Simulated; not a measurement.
# Charge state +1 of Cs_Na in Na2MoO4 (Fd-3m), part 2 of 2

One charge state (+1) of a substitutional impurity in Na2MoO4 (Fd-3m), run in a cell of 56 host atoms with 1 Na taken out and 1 Cs put in.

Plane-wave PAW DFT, PBEsol; relaxation and single points of a defect supercell at fixed charge in a uniform background.

So far: The starting structure; Relaxing the atoms, PBEsol.

## (3) Single point on the relaxed structure

Level of this step: plane-wave PAW DFT, PBEsol; single point of a charged defect supercell on the structure relaxed with PBEsol.

The relaxed structure is kept and the sampling changed to a 2×2×2 shifted mesh. This run also reports how far each state near the gap is spread, and the spin density at the nuclei.

The sampling is now a 2×2×2 shifted mesh.

qp1_M1.point/input.yaml reads:

```yaml
crystal:
  checkpoint: "../qp1_M1.relax.run"
  host: checkpoint
total_charge: 1
basis:
  ecutwfc: 420
  xc_grid: 2
hamiltonian:
  xc: pbesol
kpoints:
  mp_grid: { grid: [2, 2, 2], shift: [0.5, 0.5, 0.5] }
magnetization:
  spin_polarized: true
  initial_magnetization: 1
  spin_locking: { lock_magnetization: hard }
scf:
  occupations: { method: fermi_dirac, width: 0.01 }
  max_iter: 100
output:
  forces: true
  eigenvalues: true
  charged_corrections:
    epsilon: 2.94
    static_epsilon: 6.43
    defect_position: [0.375, 0.625, 0.875]
  eigenstates: { localisation: true }
  populations: true
  efg: {}
checkpoint:
  read: "../qp1_M1.relax.run"
  write: "../qp1_M1.point.run"
  compress: false
  write_wavefunctions: false
  write_every: 100000
```

Started as:

```console
$ dft run input.yaml --threads 4 --pin off --max-ram 7536MiB --backend cpu --events-out ev --progress --plain --runs-dir out
```

Numbers of over 12 decimals in the logs are rounded to 6 here.

Log:

```text
[...]
crystal.checkpoint: the structure is that of <dir>, a `relax` run, at its step 8: its result, under pbesol at a charge of 1 e; 56 atoms read, 0 with a starting moment; crystal.structure_sha256 for this input is
Mo, Cs: output.efg is read without spin–orbit coupling, which moves field gradients at and beside such atoms by some per cent and up to a factor of two; PAW files take it under magnetization.noncollinear and magnetization.spin_orbit
[...]
Crystal: 56 atoms, lattice volume = 750.032 Å³
Basis set: ecut = 420 eV, 14771 PW (Γ), exchange–correlation on 128×128×128 points (8 copies of the dense FFT grid, shifted against one another)
Bands: 280, of which v1, the nominal top of the filled ones, is band 224 counted from 1 (223 counted from 0)
Symmetry: 1 space group operations
[...]
k-points: 4 of 8 (time reversal used)
[...]
Starting moments: Σ|m| = 1 μB on 56 of 56 sites; this step starts from the density that it was given
[...]
SCF iter   1: F=—  HF=-84888.722385 eV  |F-HF|=—  |Δ(HF+E_count)|=         —  Δρ=5.96e-3 (↑2.32e-5 ↓5.96e-3)  dr2=3.39e-1  dr2_m=6.09e-2  M=1.000 μB ∫|m|=1.232 μB  β_m=0.30  ethr=7.58e-5  ⟨swp⟩=2.8  Hψ=12364  notcnv=0
[...]
spin=Collinear: Kerker preconditioning applied to the charge; magnetization (m = ρ↑ − ρ↓) channel mixes plain (no charge-response kernel on spin).
SCF iter   2: F=—  HF=-84888.705579 eV  |F-HF|=—  |Δ(HF+E_count)|=   1.68e-2  Δρ=1.80e-3 (↑1.00e-3 ↓1.80e-3)  dr2=4.79e-2  dr2_m=7.37e-3  M=1.000 μB ∫|m|=1.211 μB  β_m=0.33  ethr=7.58e-5  ⟨swp⟩=2.0  Hψ=2834  notcnv=0
[...]
SCF iter  14: F=-84888.698490 eV  HF=-84888.698490 eV  |F-HF|=2.56e-9  |Δ(HF+E_count)|=   4.02e-9  Δρ=5.45e-7 (↑4.02e-7 ↓5.45e-7)  dr2=6.14e-9  dr2_m=3.13e-10  M=1.000 μB ∫|m|=1.207 μB  ethr=5.79e-12  ⟨swp⟩=2.0  Hψ=4047  notcnv=0
SCF 1 converged in 14 iterations: F = -84888.698490 eV  dr2 = 6.14e-9
[...]
SCF converged after 14 iterations
Stability checked in part: among states of this total moment the steps that led to this state did not find it unstable. No probe was made; neither looks for a lower state of another moment (fixed_total_moment; see scf.lower_state_search)
Magnetization: 1.0000 μB (224.0000 up, 223.0000 down)
Absolute magnetization: 1.2070 μB (∫|ρ↑−ρ↓|, with the PAW one-centre terms)
[...]
Per-site moments (μB) at R_I (Å): [(4.075571977483034e-5, 0.986264), (-0.000124757, 0.940245), (4.198279622923926e-5, 0.986570), [... 53 left out ...]
Free energy (F): -84888.698490 eV
[...]
Internal energy: -84888.693064 eV  (E = F + TS)
E sigma→0 (E₀):  -84888.695777 eV
Entropy (-TS):   -0.005426 eV (-0.097 meV/atom)
Fermi energy:    4.674777 (↑ 6.787561, ↓ 4.674757) eV
[...]
--- Forces (eV/Å), atoms counted from 1 ---
  atom   1  Na    -0.02605376    -0.00078083     0.02438396
  atom   2  Na    -0.01149725     0.02827016    -0.01192591
  [... 1 atom left out ...]
  atom   4  Na     0.01030179    -0.03078289     0.01241168
  [... 4 atoms left out ...]
  atom   9  Na    -0.00344429     0.03021428     0.02565372
  [... 4 atoms left out ...]
  atom  14  Cs     0.00283361     0.00799260     0.00148150
  [... 10 atoms left out ...]
  atom  25  O      0.07666991     0.06110960     0.08338409
  [... 4 atoms left out ...]
  atom  30  O      0.00552703    -0.01831157    -0.01726711
  [... 3 atoms left out ...]
  atom  34  O     -0.00625214    -0.02139049    -0.00054892
  [... 9 atoms left out ...]
  atom  44  O      0.00484581     0.01761167     0.00320500
  [... 5 atoms left out ...]
  atom  50  O     -0.07249068    -0.05990976    -0.07373364
  [... 3 atoms left out ...]
  atom  54  O     -0.01068154     0.01984801     0.01782714
  [... 2 atoms left out ...]
  max |Σ_I F_I| component: 6.78e-5 eV/Å
--- PAW observables at the nuclei: V_zz in 10²¹ V/m², potentials from the cell's mean, atoms counted from 1 ---
  [... 2 lines on atoms farther from the defect left out ...]
  atom   2  Na V_zz =    +1.267170   η = 0.4127   by run symmetry: allowed
            electrostatic potential = -979.538286 V   contact ρ = 5876.165789 e/Å³   contact ρ_s (e/Å³): all electrons -0.007916, valence -0.007740
  [... 2 lines on atoms farther from the defect left out ...]
  atom   4  Na V_zz =    +1.268994   η = 0.4065   by run symmetry: allowed
[...]
atom   9  Na V_zz =    +1.269106   η = 0.4327   by run symmetry: allowed
[...]
atom  14  Cs V_zz =    +4.519355   η = 0.8386   by run symmetry: allowed
[...]
atom  25  O  V_zz =    -1.701999   η = 0.4794   by run symmetry: allowed
[...]
atom  30  O  V_zz =    -2.229260   η = 0.1972   by run symmetry: allowed
[...]
atom  34  O  V_zz =    -2.196899   η = 0.1806   by run symmetry: allowed
[...]
atom  44  O  V_zz =    -2.177278   η = 0.1911   by run symmetry: allowed
[...]
atom  50  O  V_zz =    -1.697775   η = 0.4975   by run symmetry: allowed
[...]
atom  54  O  V_zz =    -2.235562   η = 0.1978   by run symmetry: allowed
[...]
--- Charged-cell corrections in eV (Makov–Payne, q = +1.000 e, ε = 2.940 of the electrons, 6.430 with the ions) ---
[...]
E_corr1          = +0.764750  (monopole, q²α_M/2εL)
  F Makov-Payne    = n/a  (the rows are of the electrons' constant alone; dft place-levels tells what screens the charge)
[...]
--- Band table (eV; the first three rows and the last of 8) ---
[...]
[... further k-points left out ...]
--- Löwdin populations: 56 sites ---
  site symbol       q [e]    m [muB]
     0     Na      8.2457    -0.0005
     1     Na      8.2691    -0.0008
  [... 1 atom left out ...]
     3     Na      8.2691    -0.0008
  [... 4 atoms left out ...]
     8     Na      8.2685    -0.0008
  [... 4 atoms left out ...]
    13     Cs      7.9884     0.0414
  [... 10 atoms left out ...]
    24      O      6.6644     0.0655
  [... 4 atoms left out ...]
    29      O      6.6621     0.0915
  [... 3 atoms left out ...]
    33      O      6.6619     0.0904
  [... 9 atoms left out ...]
    43      O      6.6620     0.0890
  [... 5 atoms left out ...]
    49      O      6.6650     0.0645
  [... 3 atoms left out ...]
    53      O      6.6620     0.0919
  [... 2 atoms left out ...]
  spilling = 0.004736 (of n_electrons = 447.000000)
```

Elapsed: 4.5 min, on 4 threads of Arm Neoverse N1, shared host; peak memory 4.3 GiB; 16 min of CPU time.

Reading the cycles: dr2 is the Hartree energy of the density residual (eV), the measure of convergence; HF is the Harris–Foulkes estimate of the energy, which meets the free energy F at convergence.

Under PBEsol at a 2×2×2 shifted mesh the largest force component on this structure is 0.11 eV/Å, so it isn't at rest in these settings.

States next to the filling edge at the first k-point, on the run's own zero (eigenstates.tsv). The participation number counts the atoms that a state is spread over, of 56; bands count from 0.

| spin | band | energy (eV) | occupation | participation | largest share on | share |
| --- | --- | --- | --- | --- | --- | --- |
| down | 217 | 4.473 | 1.00 | 23.8 | O38 | 0.09 |
| down | 218 | 4.510 | 1.00 | 21.4 | O52 | 0.08 |
| down | 219 | 4.533 | 1.00 | 11.4 | O38 | 0.17 |
| down | 220 | 4.541 | 1.00 | 18.2 | O27 | 0.12 |
| down | 221 | 4.558 | 1.00 | 26.0 | O34 | 0.06 |
| down | 222 | 4.602 | 1.00 | 19.5 | O25 | 0.12 |
| down | 223 | 4.708 | 0.04 | 20.1 | O54 | 0.09 |
| down | 224 | 9.002 | 0.00 | 18.8 | Mo18 | 0.09 |
| down | 225 | 9.024 | 0.00 | 13.2 | Mo21 | 0.17 |
| down | 226 | 9.033 | 0.00 | 13.9 | Mo21 | 0.16 |
| down | 227 | 9.068 | 0.00 | 13.7 | Mo22 | 0.14 |
| up | 218 | 4.467 | 1.00 | 23.5 | O30 | 0.07 |
| up | 219 | 4.471 | 1.00 | 19.8 | O55 | 0.09 |
| up | 220 | 4.504 | 1.00 | 12.9 | O27 | 0.15 |
| up | 221 | 4.506 | 1.00 | 11.9 | O38 | 0.17 |
| up | 222 | 4.546 | 1.00 | 20.5 | O52 | 0.11 |
| up | 223 | 4.595 | 1.00 | 26.9 | O34 | 0.07 |
| up | 224 | 8.980 | 0.00 | 18.5 | Mo18 | 0.10 |
| up | 225 | 9.009 | 0.00 | 13.2 | Mo21 | 0.17 |
| up | 226 | 9.022 | 0.00 | 14.4 | Mo21 | 0.15 |
| up | 227 | 9.048 | 0.00 | 14.5 | Mo22 | 0.14 |
| up | 228 | 9.061 | 0.00 | 15.4 | Mo18 | 0.13 |

Löwdin populations of the atoms near the centre, and their excess over far atoms of the same element, which can also hold differences between inequivalent host sites (the log counts sites from 0):

| atom | distance from the centre (Å) | electrons | excess |
| --- | --- | --- | --- |
| Cs14 | 0.01 | 7.988 | - |
| O30 | 2.70 | 6.662 | -0.023 |
| O54 | 2.71 | 6.662 | -0.023 |
| O44 | 2.71 | 6.662 | -0.023 |
| O34 | 2.71 | 6.662 | -0.023 |
| O25 | 2.71 | 6.664 | -0.020 |
| O50 | 2.73 | 6.665 | -0.020 |
| Na2 | 3.26 | 8.269 | 0.019 |

The largest moments in the atoms' spheres: O54 0.07, O30 0.07, O34 0.07, O44 0.07, O25 0.05, O50 0.05 μB.

Contact couplings A = (2/3) μ0 ge μB gN μN ρs / (2S h), for each element's most abundant magnetic isotope:

| atom | isotope | distance from the centre (Å) | contact spin density (e/Å³) | A (MHz) |
| --- | --- | --- | --- | --- |
| Cs14 | 133Cs | 0.01 | -0.0494 | -4.3 |
| Mo22 | 95Mo | 3.89 | -0.0846 | 3.7 |
| Mo20 | 95Mo | 3.88 | -0.0844 | 3.7 |
| Mo18 | 95Mo | 3.88 | -0.0835 | 3.6 |
| Mo24 | 95Mo | 3.89 | -0.0828 | 3.6 |
| O54 | 17O | 2.71 | 0.0310 | -2.8 |
| O30 | 17O | 2.70 | 0.0309 | -2.8 |
| Mo21 | 95Mo | 3.87 | -0.0630 | 2.7 |
| Mo19 | 95Mo | 3.89 | -0.0624 | 2.7 |
| O34 | 17O | 2.71 | 0.0298 | -2.7 |

From the caveats of place-levels on the PBEsol run of this state at a 2×2×2 shifted mesh, each cut to its opening words:

- charge +1 (1 μB): it parts from the run at its places by a charge that spreads by about 2.7 Å along one vector (1.6 Å or more is wide), by its potential at epsilon 2.94, taken [...]
- charge +1 (1 μB): a band-filling correction moves a carrier to the host's band edge, which changes its energy by -0.094 eV
- charge +1 (1 μB): its alignment with the host at atomic sites is doubtful: the mean over the far sites moves by -0.1722 eV from their farther parts to their nearer, more than [...]

## (4) What came out

| Item | Value |
| --- | --- |
| charge | +1 |
| total moment | 1.00 μB, locked in the input |
| energy gained in the first finished relaxation of this state as set up | 3.30 eV, from the randomly displaced start |
| largest displacement from the ideal sites | 0.36 Å |
| neighbours of Cs14 | O 2.71, O 2.71, O 2.71, O 2.71, O 2.72, O 2.72 Å |
| move of Cs14 off its site | 0.01 Å |
| states at the filling edge | filled in part |
| largest moment in an atom's sphere | 0.07 μB on O54; 3 others come within a tenth of that |

**Reading.** At charge +1 the cell relaxes by 3.30 eV from its start (a figure that depends in part on that start) in its first finished relaxation; after the last one (PBEsol) atoms stand up to 0.36 Å from the ideal sites. place-levels (PBEsol) holds charge +1 at 1 μB, and puts (+1/0) at 0.00 eV (with band filling) above the valence top, with a gap of 4.45 eV. The energy fell by 3.302 eV from the randomly displaced start; against the sites as typed, O25 ends farthest off, by 0.36 Å, once the mean shift is taken out. Against a neutral run at the same places, place-levels reads the difference in charge as wide (2.71 Å where it is widest against the cell, wide from 1.57 Å); the carrier so read can be that of either run. Under PBEsol at a 2×2×2 shifted mesh, some levels at the filling edge are filled in part, under a smearing of 0.01 eV. Under PBEsol at a 2×2×2 shifted mesh, the place-levels run that reads this state adds a band-filling term of -0.09 eV, which it does where it finds carriers beyond a band edge of the host. Under PBEsol the spin or a carrier reads as spread out; as far as it is, those hyperfine couplings shrink as the cell grows and aren't those of a centre alone. What this leaves open: PBEsol makes the gap too small and tends to spread out bound carriers; spin–orbit coupling, which can matter with heavy atoms, is left out; force components of up to 0.11 eV/Å remain in a run at the final settings.

[Logs are printed without paths, hosts, clocks, repeated set-up lines and the standing remarks that a program may print on its own settings, such as how far it seeks lower states.]

[Hosts, paths, dates, database ids (printed as entryN), source tags and the programs' standing remarks are cut or masked in the printed files.]

[A defect's name tells the site on which it was built; relaxed atoms can leave that site.]

[For some hosts the program warned that the k-mesh of the response run may be too coarse for force constants and the static dielectric constant; such warnings are not shown here.]
